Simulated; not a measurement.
# Mo_Al in AlN (F-43m), charge +1, part 2 of 2

Aim: the structure, spin and electronic states of Mo_Al in AlN (F-43m) with charge +1. The model is a cell of 54 host atoms with 1 Al taken out and 1 Mo put in.

Plane-wave PAW DFT, r2SCAN; relaxation and single points of a defect supercell at fixed charge in a uniform background.

So far: The starting structure; Geometry, r2SCAN.

### Step 3. Single point

Level of this step: plane-wave PAW DFT, r2SCAN; single point of a charged defect supercell on the structure relaxed with r2SCAN; PAW set soft_1.

Defect states can disperse in a cell of this size, so the energy is taken again at a 2×2×2 shifted mesh, on the relaxed structure. This run also reports how far each state near the gap is spread, and the spin density at the nuclei.

The sampling is now a 2×2×2 shifted mesh.

qp1_M2.point/input.yaml

```yaml
crystal:
  checkpoint: "../qp1_M2.relax.run"
  host: checkpoint
total_charge: 1
basis:
  ecutwfc: 500
  xc_grid: 2
hamiltonian:
  xc: r2scan
  pseudopotentials: { kind: paw, paw: { folder: soft_1 } }
kpoints:
  mp_grid: { grid: [2, 2, 2], shift: [0.5, 0.5, 0.5] }
magnetization:
  spin_polarized: true
  initial_magnetization: 2
  spin_locking: { lock_magnetization: hard }
scf:
  occupations: { method: fermi_dirac, width: 0.01 }
  max_iter: 60
output:
  forces: true
  eigenvalues: true
  charged_corrections:
    epsilon: 4.64
    static_epsilon: 8.51
    defect_position: [0.333333, 0.666667, 0.666667]
  eigenstates: { localisation: true }
  populations: true
  efg: {}
checkpoint:
  read: "../qp1_M2.relax.run"
  write: "../qp1_M2.point.run"
  compress: false
  write_wavefunctions: false
  write_every: 100000
```

Started as:

```
$ dft run input.yaml --threads 4 --pin off --max-ram 7536MiB --backend cpu --events-out ev --progress --plain --runs-dir out
```

Numbers of over 12 decimals in the logs are rounded to 6 here.

The log of the run:

```text
[...]
crystal.checkpoint: the structure is that of <dir>, a `relax` run, at its step 6: its result, under r2scan at a charge of 1 e; 54 atoms read, 1 with a starting moment; crystal.structure_sha256 for this input is
Mo: output.efg is read without spin–orbit coupling, which moves field gradients at and beside such atoms by some per cent and up to a factor of two; PAW files take it under magnetization.noncollinear and magnetization.spin_orbit
[...]
Crystal: 54 atoms, lattice volume = 563.102 Å³
Basis set: ecut = 500 eV, 14331 PW (Γ), exchange–correlation on 144×144×144 points (8 copies of the dense FFT grid, shifted against one another)
Bands: 168, of which v1, the nominal top of the filled ones, is band 113 counted from 1 (112 counted from 0)
Symmetry: 1 space group operations
[...]
k-points: 4 of 8 (time reversal used)
[...]
Stability of the state it starts from, as read at its close in the collinear treatment: not read, because the mixer in use, unlike msr1, does not test its closes by its own steps (another_mixer); its run was given moments
Starting moments: Σ|m| = 2 μB on 1 of 54 sites; this step starts from the density that it was given
[...]
SCF iter   9: F=-29499.870296 eV  HF=-29499.870296 eV  |F-HF|=4.23e-9  |Δ(HF+E_count)|=   6.44e-8  Δρ=1.95e-6 (↑1.81e-6 ↓1.95e-6)  dr2=5.08e-8  dr2_τ=6.90e-10  dr2_m=9.43e-10  M=2.000 μB ∫|m|=2.155 μB  ethr=4.42e-11  ⟨swp⟩=8.8  Hψ=5250  notcnv=0
SCF 1 converged in 9 iterations: F = -29499.870296 eV  dr2 = 5.08e-8
[...]
this state was not tested for a lower state beside it, because the mixer in use, unlike msr1, does not test its closes by its own steps (another_mixer; see scf.mixing.algorithm and scf.lower_state_search)
SCF converged after 9 iterations
Magnetization: 2.0000 μB (114.0000 up, 112.0000 down)
Absolute magnetization: 2.1590 μB (∫|ρ↑−ρ↓|, with the PAW one-centre terms)
[...]
Per-site moments (μB) at R_I (Å): [(2.0330344979987753e-5, 0.778753), (-3.4029077544169323e-5, 0.777780), (1.6604373869142434e-5, 0.778715), [... 51 left out ...]
Free energy (F): -29499.870296 eV
[...]
Internal energy: -29499.870296 eV  (E = F + TS)
E sigma→0 (E₀):  -29499.870296 eV
Fermi energy:    9.943508 (↑ 9.943508, ↓ 8.935138) eV
[...]
--- Forces (eV/Å), atoms counted from 1 ---
  atom   1  Al     0.04020043     0.04422562     0.04573720
  atom   2  N     -0.04502272    -0.04186677    -0.04158604
  [... 15 atoms left out ...]
  atom  18  N     -0.06327089    -0.03801334    -0.03861189
  [... 2 atoms left out ...]
  atom  21  Al    -0.02014747     0.03232324     0.04307047
  [... 1 atom left out ...]
  atom  23  Al     0.03215933     0.03119735     0.03064879
  [... 6 atoms left out ...]
  atom  30  N     -0.03729551    -0.06432742    -0.03779821
  atom  31  Al     0.03086136     0.02922481     0.02862384
  [... 2 atoms left out ...]
  atom  34  N     -0.03870211    -0.03951052    -0.06153565
  atom  35  Mo     0.08301448     0.08301530     0.08288197
  atom  36  N     -0.02358451    -0.02392372    -0.02431945
  [... 14 atoms left out ...]
  atom  51  Al     0.03409123    -0.02093224     0.04371421
  [... 1 atom left out ...]
  atom  53  Al     0.03101467     0.03011411     0.03116704
  [... 1 atom left out ...]
  max |Σ_I F_I| component: 1.54e-2 eV/Å
--- PAW observables at the nuclei: V_zz in 10²¹ V/m², potentials from the cell's mean, atoms counted from 1 ---
  [... 34 lines on atoms farther from the defect left out ...]
  atom  18  N  V_zz =    +0.852357   η = 0.0843   by run symmetry: allowed
            electrostatic potential = -516.376414 V   contact ρ = 1411.994593 e/Å³   contact ρ_s (e/Å³): all electrons -0.017354, valence +0.027417
  [... 4 lines on atoms farther from the defect left out ...]
  atom  21  Al V_zz =    +1.055410   η = 0.5216   by run symmetry: allowed
[...]
atom  23  Al V_zz =    +0.947796   η = 0.3206   by run symmetry: allowed
[...]
atom  30  N  V_zz =    +0.852245   η = 0.0836   by run symmetry: allowed
[...]
atom  31  Al V_zz =    +0.946793   η = 0.3243   by run symmetry: allowed
[...]
atom  34  N  V_zz =    +0.852831   η = 0.0860   by run symmetry: allowed
[...]
atom  35  Mo V_zz =    +0.225623   η = 0.0479   by run symmetry: allowed
[...]
atom  36  N  V_zz =    +1.135870   η = 0.0007   by run symmetry: allowed
[...]
atom  51  Al V_zz =    +1.056293   η = 0.5210   by run symmetry: allowed
[...]
atom  53  Al V_zz =    +0.947947   η = 0.3202   by run symmetry: allowed
[...]
--- Charged-cell corrections in eV (Makov–Payne, q = +1.000 e, ε = 4.640 of the electrons, 8.510 with the ions) ---
[...]
E_corr1          = +0.542727  (monopole, q²α_M/2εL)
  F Makov-Payne    = n/a  (the rows are of the electrons' constant alone; dft place-levels tells what screens the charge)
[...]
--- Band table (eV; the first three rows and the last of 8) ---
[...]
[... further k-points left out ...]
--- Löwdin populations: 54 sites ---
  site symbol       q [e]    m [muB]
     0     Al      1.8774     0.0001
     1      N      6.0394     0.0000
  [... 15 atoms left out ...]
    17      N      5.8835     0.0316
  [... 2 atoms left out ...]
    20     Al      1.8930     0.0095
  [... 1 atom left out ...]
    22     Al      1.8920     0.0099
  [... 6 atoms left out ...]
    29      N      5.8835     0.0316
    30     Al      1.8920     0.0099
  [... 2 atoms left out ...]
    33      N      5.8834     0.0316
    34     Mo     12.8451     1.7125
    35      N      5.8886     0.0347
  [... 14 atoms left out ...]
    50     Al      1.8930     0.0095
  [... 1 atom left out ...]
    52     Al      1.8920     0.0099
  [... 1 atom left out ...]
  spilling = 0.007479 (of n_electrons = 226.000000)
```

Elapsed: 1.8 min, on 4 threads of Arm Neoverse V1, shared host; peak memory 3 GiB; 7 min of CPU time.

Under r2SCAN at a 2×2×2 shifted mesh the largest force component on this structure is 0.08 eV/Å.

From eigenstates.tsv, first k-point; energies on the run's zero. The participation number counts the atoms that a state is spread over, of 54; bands count from 0.

| spin | band | energy (eV) | occupation | participation | largest share on | share |
| --- | --- | --- | --- | --- | --- | --- |
| down | 106 | 6.661 | 1.00 | 26.2 | N10 | 0.08 |
| down | 107 | 6.685 | 1.00 | 29.0 | N22 | 0.05 |
| down | 108 | 6.769 | 1.00 | 32.0 | N38 | 0.05 |
| down | 109 | 6.769 | 1.00 | 32.0 | N38 | 0.05 |
| down | 110 | 6.997 | 1.00 | 26.8 | N44 | 0.06 |
| down | 111 | 6.997 | 1.00 | 26.8 | N2 | 0.06 |
| down | 112 | 11.217 | 0.00 | 3.4 | Mo35 | 0.53 |
| down | 113 | 11.217 | 0.00 | 3.4 | Mo35 | 0.53 |
| down | 114 | 11.296 | 0.00 | 7.0 | Mo35 | 0.35 |
| down | 115 | 11.522 | 0.00 | 5.1 | Mo35 | 0.42 |
| down | 116 | 11.522 | 0.00 | 5.1 | Mo35 | 0.42 |
| up | 108 | 6.757 | 1.00 | 31.1 | N38 | 0.05 |
| up | 109 | 6.757 | 1.00 | 31.1 | N38 | 0.05 |
| up | 110 | 6.991 | 1.00 | 26.2 | N44 | 0.07 |
| up | 111 | 6.991 | 1.00 | 26.2 | N2 | 0.07 |
| up | 112 | 9.129 | 1.00 | 2.8 | Mo35 | 0.58 |
| up | 113 | 9.129 | 1.00 | 2.8 | Mo35 | 0.58 |
| up | 114 | 10.971 | 0.00 | 5.8 | Mo35 | 0.38 |
| up | 115 | 11.136 | 0.00 | 5.9 | Mo35 | 0.38 |
| up | 116 | 11.136 | 0.00 | 5.9 | Mo35 | 0.38 |
| up | 117 | 12.276 | 0.00 | 46.4 | Mo35 | 0.06 |
| up | 118 | 12.394 | 0.00 | 47.0 | Al37 | 0.04 |

Under r2SCAN at the first k-point of a 2×2×2 shifted mesh, the highest filled state is spin up, spread over 3 of 54 atoms, and the lowest empty one, 1.84 eV above it, is spin up, spread over 6 of 54 atoms.

Valence electrons by atom (Löwdin), nearest atoms first, with the excess over far atoms of the same element, which can also hold differences between inequivalent host sites (the log counts sites from 0):

```csv
atom,distance from the centre (Å),electrons,excess
Mo35,0.03,12.845,-
N36,1.97,5.889,-0.153
N34,1.98,5.883,-0.158
N18,1.99,5.883,-0.158
N30,1.99,5.884,-0.158
Al23,3.12,1.892,0.015
Al53,3.12,1.892,0.015
Al31,3.13,1.892,0.015
```

The largest moments in the atoms' spheres: Mo35 0.98, N36 0.03, N34 0.03, N30 0.03, N18 0.03, Al53 0.00 μB.

Contact couplings A = (2/3) μ0 ge μB gN μN ρs / (2S h), for each element's most abundant magnetic isotope:

```csv
atom,isotope,distance from the centre (Å),contact spin density (e/Å³),A (MHz)
Mo35,95Mo,0.03,-3.72,80.7
Al33,27Al,3.14,0.170,14.7
Al17,27Al,3.14,0.170,14.7
Al29,27Al,3.14,0.170,14.7
Al31,27Al,3.13,0.169,14.6
Al53,27Al,3.12,0.169,14.6
Al23,27Al,3.12,0.169,14.6
Al21,27Al,3.13,0.159,13.7
Al13,27Al,3.14,0.159,13.7
Al25,27Al,3.14,0.159,13.7
```

From the caveats of place-levels on the r2SCAN run of this state at a 2×2×2 shifted mesh, each cut to its opening words:

- charge +1 (2 μB): it parts from the run at its places by a charge that spreads by about 1.6 Å along one vector (1.3 Å or more is wide), by its potential at epsilon 4.64, taken [...]
- charge +1 (2 μB): flagged: stability check not made

### Step 4. What came out

* charge: +1
* total moment: 2.00 μB, locked in the input
* energy gained in the first finished relaxation of this state as set up: 2.66 eV, from the randomly displaced start
* largest displacement from the ideal sites: 0.09 Å
* neighbours of Mo35: N 1.98, N 1.98, N 1.98, N 1.99, Al 3.12, Al 3.12, Al 3.12, Al 3.13, Al 3.13, Al 3.13, Al 3.13, Al 3.13, Al 3.13, Al 3.15 Å
* correction by place-levels, image charge and alignment (r2SCAN): 0.66 eV
* move of Mo35 off its site: 0.03 Å
* highest filled state at the first k-point: spin up, spread over 3 of 54 atoms
* lowest empty state at the first k-point: 1.84 eV above it, spin up, spread over 6 of 54 atoms
* largest contact hyperfine coupling: 81 MHz (95Mo, Mo35)

In words: At charge +1 the cell relaxes by 2.66 eV from its start (a figure that depends in part on that start) in its first finished relaxation; after the last one (r2SCAN) atoms stand up to 0.09 Å from the ideal sites; at the first k-point the highest filled state is spread over 3 of 54 atoms and the lowest empty one lies 1.84 eV above it. place-levels (r2SCAN) holds charge +1 at 2 μB (lowest) and 0 μB (1.00 eV over the lowest), and puts (+2/+1) at 1.35 eV and (+1/0) at 3.11 eV above the valence top, with a gap of 3.92 eV. The energy fell by 2.664 eV from the randomly displaced start; against the sites as typed, N30 ends farthest off, by 0.09 Å, once the mean shift is taken out. Against a neutral run at the same places, place-levels reads the difference in charge as wide (1.56 Å where it is widest against the cell, wide from 1.31 Å); the carrier so read can be that of either run. Limits: r2SCAN makes the gap too small and tends to spread out bound carriers.

[Logs are printed without paths, hosts, clocks, repeated set-up lines and the standing remarks that a program may print on its own settings, such as how far it seeks lower states.]

[Hosts, paths, dates, database ids (printed as entryN), source tags and the programs' standing remarks are cut or masked in the printed files.]

[A defect's name tells the site on which it was built; relaxed atoms can leave that site.]

[For some hosts the program warned that the k-mesh of the response run may be too coarse for force constants and the static dielectric constant; such warnings are not shown here.]
